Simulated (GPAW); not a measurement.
# Angle-resolved view of the (100) face of hcp Be (16-atom slab), part 2 of 3

How far below the vacuum do the levels of the (100) face of hcp Be (16-atom slab) lie, and where along the normal do they sit?

GPAW 26.7.0; DFT, PBEsol, PAW datasets of GPAW, plane waves, scalar-relativistic.

So far, work function, upper face (eV): step 2 (relaxing the atoms) 4.57.

### Step 3. Layer-resolved bands, DOS and potential

This is the main run. States are solved along the surface zone's path and weighed by where they lie along the normal, since photoemission sees the top layers.

Contents of run.py:

```python
import json
import numpy as np
from ase import Atoms
from ase.parallel import paropen
from gpaw import GPAW, PW, FermiDirac, Mixer, MixerDif, setup_paths

setup_paths.insert(0, '.')
atoms = Atoms(['Be', 'Be', 'Be', 'Be', 'Be', 'Be', 'Be', 'Be', 'Be', 'Be', 'Be', 'Be', 'Be', 'Be', 'Be', 'Be'],
              cell=[[2.2853, 0.0, 0.0], [0.0, 3.5842, 0.0], [0.0, 0.0, 28.513604]],
              scaled_positions=[[0.5, 0.25, 0.74592], [1.0, 0.75, 0.7291], [1.0, 0.25, 0.680249], [0.5, 0.75, 0.661303], [0.5, 0.25, 0.613248], [1.0, 0.75, 0.592547], [1.0, 0.25, 0.546273], [0.5, 0.75, 0.523137], [0.5, 0.25, 0.476863], [1.0, 0.75, 0.453727], [1.0, 0.25, 0.407453], [0.5, 0.75, 0.386752], [0.5, 0.25, 0.338697], [1.0, 0.75, 0.319751], [1.0, 0.25, 0.2709], [0.5, 0.75, 0.25408]],
              pbc=(True, True, True))
params = dict(mode=PW(420),
              xc='PBEsol',
              kpts={'size': (16, 10, 1), 'gamma': True},
              occupations=FermiDirac(0.05),
              nbands=-13,
              maxiter=200,
              txt='gs.txt',
              mixer=Mixer(0.05, 8, 80))
atoms.calc = calc = GPAW(**params)
atoms.get_potential_energy()
ef = calc.get_fermi_level()
nk, ns = len(calc.get_ibz_k_points()), calc.get_number_of_spins()
out = dict(free=atoms.get_potential_energy(force_consistent=True), ef=ef, nel=calc.get_number_of_electrons(), cell=atoms.cell[:], frac=atoms.get_scaled_positions(wrap=False),
           eig=[[calc.get_eigenvalues(k, s) for k in range(nk)] for s in range(ns)], forces=atoms.get_forces(apply_constraint=False))
out['v'] = calc.get_electrostatic_potential().mean(axis=(0, 1))
out['site_potential'] = calc.get_atomic_electrostatic_potentials()
dos = calc.dos(shift_fermi_level=False)
e = ef + np.arange(-30, 12, 0.05)
out['e'], out['dos'] = e - ef, dos.raw_dos(e, width=0.15)
kpts = [[0.5, 0.0, 0.0], [0.45, 0.0, 0.0], [0.4, 0.0, 0.0], [0.35, 0.0, 0.0], ..., [0.5, 0.0625, 0.0]]  # list cut here
bands = calc.fixed_density(kpts=kpts, symmetry='off', txt='bands.txt', convergence={'bands': -3})
out['band_e'] = [[bands.get_eigenvalues(k, s) for k in range(len(kpts))] for s in range(ns)]
bands.write('bands.gpw', mode='all')
with paropen('out.json', 'w') as f:
    json.dump(out, f, default=lambda a: a.tolist())
```

The run is started by

```bash
$ gpaw-setup -f PBEsol Be > setup.log
$ OMP_NUM_THREADS=1 mpirun -n 4 gpaw python run.py > run.log
```

What it wrote:

```text
__  _  _
 | _ |_)|_||  |
 |__||  | ||/\| - 26.7.0

units:  Angstrom and eV
cores:  4
OpenMP: True

Versions:

Paths:

Git-hashes:

OMP_NUM_THREADS: 1

Environment variables:
  GPAW_CPUPY:          False
  GPAW_DEBUG:          False
  GPAW_MPI_BACKEND:    cgpaw
  GPAW_MPI_OPTIONS:    None
  GPAW_NO_C_EXTENSION: False
  GPAW_NO_GPU_MPI:     False
  GPAW_TRACE:          False
  GPAW_USE_GPUS:       False

Input parameters:
  mode=PW(ecut=420.0),
  kpts=MonkhorstPack(size=(16, 10, 1), gamma=True),
  maxiter=200,
  mixer=Pulay(name='pulay', nmaxold=8, beta=0.05, weight=80, sigma=0.015, g_ss=None),
  nbands=-13,
  occupations=Occupations(name='fermi-dirac', width=0.05, fixmagmom=False),
  xc=XC(name='PBEsol')

Diagonalizing LCAO Hamiltonian
Converting LCAO to pw mode
   .-----.
  /|     |
 * |     |
 | |     |
 | |     |
 | |     |
 | |     |
 | |     |
 | |     |
 | |     |
 | BeBe  |
 | |     |
 | |  Be |
 Be|     |
 | |     |
 | BeBe  |
 | |     |
 Be|  Be |
 | |     |
 | |     |
 | BeBe  |
 | |     |
 Be|  Be |
 | |     |
 | Be    |
 | | Be  |
 | |     |
 Be|  Be |
 | |     |
 | |     |
 | |     |
 | |     |
 | |     |
 | |     |
 | |     |
 | .-----.
 |/     /
 *-----*

Atoms  # Å, Bohr magnetons
|    | symbol |        x |        y |         z |    initial magnetic moments |
|----|--------|----------|----------|-----------|-----------------------------|
|  0 |     Be | 1.142650 | 0.896050 | 21.268867 | ( 0.0000,  0.0000,  0.0000) |
|  1 |     Be | 2.285300 | 2.688150 | 20.789269 | ( 0.0000,  0.0000,  0.0000) |
|  2 |     Be | 2.285300 | 0.896050 | 19.396351 | ( 0.0000,  0.0000,  0.0000) |
|  3 |     Be | 1.142650 | 2.688150 | 18.856132 | ( 0.0000,  0.0000,  0.0000) |
|  4 |     Be | 1.142650 | 0.896050 | 17.485911 | ( 0.0000,  0.0000,  0.0000) |
|  5 |     Be | 2.285300 | 2.688150 | 16.895651 | ( 0.0000,  0.0000,  0.0000) |
|  6 |     Be | 2.285300 | 0.896050 | 15.576212 | ( 0.0000,  0.0000,  0.0000) |
|  7 |     Be | 1.142650 | 2.688150 | 14.916521 | ( 0.0000,  0.0000,  0.0000) |
|  8 |     Be | 1.142650 | 0.896050 | 13.597083 | ( 0.0000,  0.0000,  0.0000) |
|  9 |     Be | 2.285300 | 2.688150 | 12.937392 | ( 0.0000,  0.0000,  0.0000) |
| 10 |     Be | 2.285300 | 0.896050 | 11.617953 | ( 0.0000,  0.0000,  0.0000) |
| 11 |     Be | 1.142650 | 2.688150 | 11.027693 | ( 0.0000,  0.0000,  0.0000) |
| 12 |     Be | 1.142650 | 0.896050 |  9.657472 | ( 0.0000,  0.0000,  0.0000) |
| 13 |     Be | 2.285300 | 2.688150 |  9.117253 | ( 0.0000,  0.0000,  0.0000) |
| 14 |     Be | 2.285300 | 0.896050 |  7.724335 | ( 0.0000,  0.0000,  0.0000) |
| 15 |     Be | 1.142650 | 2.688150 |  7.244737 | ( 0.0000,  0.0000,  0.0000) |

Unit cell  # Å
| periodic |        x |        y |         z |   lengths |    angles |
|----------|----------|----------|-----------|-----------|-----------|
|      yes | 2.285300 | 0.000000 |  0.000000 |  2.285300 | 90.000000 |
|      yes | 0.000000 | 3.584200 |  0.000000 |  3.584200 | 90.000000 |
|      yes | 0.000000 | 0.000000 | 28.513604 | 28.513604 | 90.000000 |

Number of symmetries: 4
Symmetry operations  # r_c * U_cc + t_c -> r_c
|   | kind |            matrix            |
|---|------|------------------------------|
| 0 |  E   |  1, 0, 0,  0, 1, 0,  0, 0, 1 |
| 1 |  C2  |  1, 0, 0,  0,-1, 0,  0, 0,-1 |
| 2 |  σ   | -1, 0, 0,  0, 1, 0,  0, 0, 1 |
| 3 |  i   | -1, 0, 0,  0,-1, 0,  0, 0,-1 |

BZ-sampling:
  Number of BZ points: 160
  Number of IBZ points: 54

  Monkhorst-Pack size: [16, 10, 1]
  Monkhorst-Pack shift: [0.03125, 0.05, 0.0]

K-points  # in reciprocal-cell coordinates
|     |                                coordinates |     weight |
|-----|--------------------------------------------|------------|
|   0 | (  0.00000000,   0.00000000,   0.00000000) | 0.00625000 |
|   1 | (  0.00000000,   0.10000000,   0.00000000) | 0.01250000 |
|   2 | (  0.00000000,   0.20000000,   0.00000000) | 0.01250000 |
|   3 | (  0.00000000,   0.30000000,   0.00000000) | 0.01250000 |
|   4 | (  0.00000000,   0.40000000,   0.00000000) | 0.01250000 |
|   5 | (  0.00000000,   0.50000000,   0.00000000) | 0.00625000 |
|   6 | (  0.06250000,   0.00000000,   0.00000000) | 0.01250000 |
|   7 | (  0.06250000,   0.10000000,   0.00000000) | 0.02500000 |
|   8 | (  0.06250000,   0.20000000,   0.00000000) | 0.02500000 |
|   9 | (  0.06250000,   0.30000000,   0.00000000) | 0.02500000 |
| ... |                                            |            |
|  53 | (  0.50000000,   0.50000000,   0.00000000) | 0.00625000 |

Plane wave coefficients: 4614
Cutoff: 420.0 eV

Spin-components: 1 (collinear spins)
Bands:           29
Projectors:      80
Spin-degeneracy: 2
Datatype:        complex128

  Storage: CPU
  Wave functions: 113_528_736 bytes (28_382_184 per core)
  Projectors: 117_443_520 bytes (29_360_880 per core)

Parallelization:
  kpt:    4
  domain: 1
  band:   1

Density:
  Valence electrons: 32.0
  Components: 1
  Grid points: [ 12  18 135]
  Charge: 0.0  # |e|

Potential:
  Grid points: [ 12  18 135]

species:
  Be:
    name:    Beryllium
    Z:       4.0
    valence: 2
    core:    2
    charge:  0.0  # [|e|]
    compensation charges:
      type: gauss
      rc: 0.25  # [Å]
      lmax: 2
    cutoffs:
      filter: 1.42  # [Å]
      core: 1.77  # [Å]
    projectors
    | kind |    occ | energy [eV] | rcut [Å] |
    |------|--------|-------------|----------|
    |   2s |  2.000 |      -5.543 |    0.794 |
    |   2p |  0.000 |      -1.968 |    0.794 |
    |    s |        |      21.668 |    0.794 |
    |    p |        |      25.243 |    0.794 |
    |    d |        |       0.000 |    0.794 |

    Using partial waves for Be as LCAO basis

Reference energy: -6328.424584  # eV

eigensolver:
  PPCG
  Converge bands: occupied
  niter=2

density mixing:
  Pulay-Mixer
  Linear mixing parameters: 0.05
  Old densities: 8
  Fourier metric: weight=80, sigma=0.015

occupation numbers:
  Fermi-Dirac:
    width: 0.0500  # eV

poisson solver:
  ecut: 3360.0  # eV

xc functional:
  name: PBEsol with 2 nearest neighbor stencil

Initialization done in: 2.445 s

convergence criteria:
- Maximum [total energy] change in last 3 cyles: 0.0005 eV / valence electron
- Maximum integral of absolute [dens]ity change: 0.0001 electrons / valence electron
- Maximum integral of absolute [eigenst]ate change: 4e-08 eV^2 / valence electron
maximum number of iterations: 200

SCF iterations
|iter     |     time |      energy | eigst |  dens |
|---------|----------|-------------|-------|-------|
|iter:   1|       0s |  -62.387729 | +0.22 |       |
|iter:   2|       2s |  -61.978055 | -1.15 | -1.07 |
|iter:   3|       3s |  -61.740968 | -2.69 | -1.12 |
|iter:   4|       5s |  -61.496322 | -2.46 | -1.18 |
|iter:   5|       6s |  -61.471205 | -2.54 | -1.32 |
|iter:   6|       8s |  -61.468758 | -3.53 | -1.58 |
|iter:   7|      10s |  -61.528700 | -3.10 | -1.63 |
|iter:   8|      11s |  -61.500558 | -3.69 | -1.93 |
|iter:   9|      13s |  -61.514811 | -4.01 | -2.02 |
|iter:  10|      14s |  -61.513591c| -4.79 | -2.45 |
|iter:  11|      16s |  -61.514305c| -5.13 | -2.64 |
|iter:  12|      17s |  -61.513790c| -5.08 | -2.81 |
|iter:  13|      19s |  -61.513806c| -6.87 | -3.32 |
|iter:  14|      20s |  -61.513839c| -6.64 | -3.44 |
|iter:  15|      21s |  -61.513839c| -7.55c| -4.00 |
|iter:  16|      23s |  -61.513840c| -8.02c| -4.03c|

Converged in 16 steps
SCF loop duration: 24.042 s (1.503 s/step)
Energy contributions relative to reference atoms: (reference = -6328.424584)

Energy contributions:
  Kinetic:          47.368227
  Coulomb:         -21.489862
  Zero:              0.004453
  External:          0.000000
  Xc:              -87.388581
  Entropy:          -0.016155
  Spinorbit:         0.000000
  ----------------------------
  Free energy:     -61.521918
  Extrapolated:    -61.513840

dipole moment: (-19.352386, 0.000076, 0.000601)  # |e|*Ang

Fermi level: 1.905
Eigenvalues  # (at kpt = [0.000, 0.000, 0.000])
| band index |      eig [eV] | occ [0-2] |
|------------|---------------|-----------|
|          0 |        -9.220 |     2.000 |
|        ... |               |           |
|          7 |        -2.359 |     2.000 |
|          8 |        -2.137 |     2.000 |
|          9 |        -1.967 |     2.000 |
|         10 |        -1.649 |     2.000 |
|         11 |        -1.238 |     2.000 |
|         12 |        -0.348 |     2.000 |
|         13 |         0.330 |     2.000 |
|         14 |         0.839 |     2.000 |
|         15 |         1.987 |     0.321 |
|         16 |         2.194 |     0.006 |
|         17 |         2.979 |     0.000 |
|         18 |         3.047 |     0.000 |
|         19 |         3.127 |     0.000 |
|         20 |         3.376 |     0.000 |
|         21 |         3.420 |     0.000 |
|         22 |         3.610 |     0.000 |
|        ... |               |           |
|         28 |         7.869 |     0.000 |

No gap
No difference between direct/indirect transitions

Forces  # eV/Ang
|       x |        y |        z |
|---------|----------|----------|
| 0.00000 |  0.00000 | -0.01574 |  # Be   0
| 0.00000 |  0.00000 | -0.00598 |  # Be   1
| 0.00000 | -0.00000 | -0.01712 |  # Be   2
| 0.00000 |  0.00000 |  0.00857 |  # Be   3
| 0.00000 | -0.00000 |  0.01452 |  # Be   4
| 0.00000 | -0.00000 |  0.01357 |  # Be   5
| 0.00000 | -0.00000 | -0.16643 |  # Be   6
| 0.00000 | -0.00000 | -0.03611 |  # Be   7
| 0.00000 |  0.00000 |  0.03611 |  # Be   8
| 0.00000 |  0.00000 |  0.16643 |  # Be   9
| 0.00000 |  0.00000 | -0.01357 |  # Be  10
| 0.00000 |  0.00000 | -0.01452 |  # Be  11
| 0.00000 | -0.00000 | -0.00857 |  # Be  12
| 0.00000 |  0.00000 |  0.01712 |  # Be  13
| 0.00000 | -0.00000 |  0.00598 |  # Be  14
| 0.00000 | -0.00000 |  0.01574 |  # Be  15

Force computation time: 0.442  # s

timing:  # [seconds]
  Total:  40.983  # ━━━━━━━━━━━━━━━━━━━━━━━━━━━━━━━━━━━━━━━━━━━━━━━━━━━━━━━━━
  Init:    2.170  # ━━━
  SCF:    24.042  # ━━━━━━━━━━━━━━━━━━━━━━━━━━━━━━━━━╸
  Forces:  0.442  # ╸

Max RSS: 335.738  # MiB
```

Elapsed: 42 s, on 4 MPI ranks of AMD EPYC 9R45, shared host.

This step gave:

```
free energy               : -61.5219 eV
Fermi energy              : 1.905 eV
work function, upper face : 4.578 eV
work function, lower face : 4.578 eV
DOS at the Fermi level    : 1.936 states/eV/cell
```

A(k,E), total over k along the path and E. Zero: Fermi level.

Ten even steps from '0' (0.1 eV⁻¹) to '9' (13.0 eV⁻¹), each cell a mean:
```
3110121100003101111111111123444222333
0111121111122000000000001224333432100
0212224333330000000000000022221100000
0122253223311100000000001110000000000
1022320111110110000000110000000000011
1122311011100001100011000000000000111
1013211100010000011110000000000000211
1113101111000000000000001100000002111
1112211111111000000000110100000021111
1112110110111100000001100120001221111
1111121001101011011110001122122321111
1110012110000111110000010123334211111
1100002211111111000000101113353221111
1010000222222111010011011123952111111
0010000012221100101110111123353210000
1200000000011111010001101123013332211
2110000000001111101110011121000233332
3100000000000221010001112230000012333
1110000000000011111111122300000000011
0100000000000012111101222200000000000
0010000000000001111121122000000000000
0010000000000001211111230000000000000
```
Columns: k along the path (Å⁻¹) from 0 to 4.50 (not evenly spaced); rows upwards: E (eV) from -7.7 to 2.65.

A(k,E), top over k along the path and E. Zero: Fermi level.

Ten even steps from '_' (0.01 eV⁻¹) to '@' (1.94 eV⁻¹), each cell a mean:
```
::......::++....________--..________..............::::--------::::::::--::
__..::::==++::::::::..--..____________________..::::::::..............____
__::::++==::++==++++++--____________________________..____________________
__..====::--::::::::::::--::__________________::::..______________________
....--::--::__..::........--==..__________..----..____________________....
..::::----....__..::::______..==--......::++::______________________......
......--::::....______..________::==++++==..______________________..::::..
....::::::............____________......______..--..____________..--::....
......::--................__________________::--..::..________..==::......
......::::::..............::____________..==--____::==..__..::++--::......
........::::::..............::::::--======::____::::==**==++**==::........
....--____::--::::..........::--==--::..______..__..--##@@%%**--::........
--==..______::------::::----::::..__________..__..::::--==========--------
::..__________::--====--==----....______....__......::--**==::....::::::::
__....__________..::----::::......__......__......::----::--==--::....____
::::__..________________............______::....::::--::____::--------::::
--....____________________......::__..::::....::..::::________..::::------
::..______________________..::..........__..::..----..____________....::::
__......__..________________....::....::::::..----::______________________
__....__..__..______________..::..::::....::--::::..______________________
____....__..______________..__..::::::::--::::::..________________________
____......__..________________..::::::::::::::::__________________________
```
Columns: k along the path (Å⁻¹) from 0 to 4.50 (not evenly spaced); rows upwards: E (eV) from -7.7 to 2.65.

A(k,E), middle over k along the path and E. Zero: Fermi level.

Ten even steps from '_' (0.02 eV⁻¹) to '@' (4.50 eV⁻¹), each cell a mean:
```
--..____..__..__________--..........::::........__....::::::--::::--====--
__....____..__________..::______________________....::++====++++++--..____
__........::--::::::::--____________________________--------::....________
__......::==::::::::::..________________________..::..____________________
..__....::..__........__________________________________________________..
__..::..::..______....________________________________________________..__
______..::..________________________________________________________..____
____..::..____..__________________________________________________..______
__..__::....____........__________________________..____________....______
..__::....____________......________________________..__________..........
......____..____________________________________..__..________--::........
....______....__..____________________________..__..::::__..==::..........
____________....__........__....____________..__......--::++--..__________
____..________......__..........__..____....__....__..::@@==..____________
________________..........______..__::....__....__....----==--::..________
..::__________________..__..______..______..____....::--__..----::::......
::..____________________..____....__......____..__..::..______::--::::::::
--________________________::....__..________..__..::--__________..::------
....________________________......____......__..::::________________......
__..________________________..........____........::______________________
__..__________________________......__..........::________________________
____..________________________................::__________________________
```
Columns: k along the path (Å⁻¹) from 0 to 4.50 (not evenly spaced); rows upwards: E (eV) from -7.7 to 2.65.

(Continued in part 3 of 3.)

[Logs are printed without paths, hosts, clocks, repeated set-up lines and the standing remarks that a program may print on its own settings, such as how far it seeks lower states.]

[Hosts, paths, dates, database ids (printed as entryN), source tags and the programs' standing remarks are cut or masked in the printed files.]

[Maps of the electrostatic potential energy from the unnamed code leave out the sawtooth potential of an applied field or a dipole correction, so their vacuum need not be flat; work functions include it.]
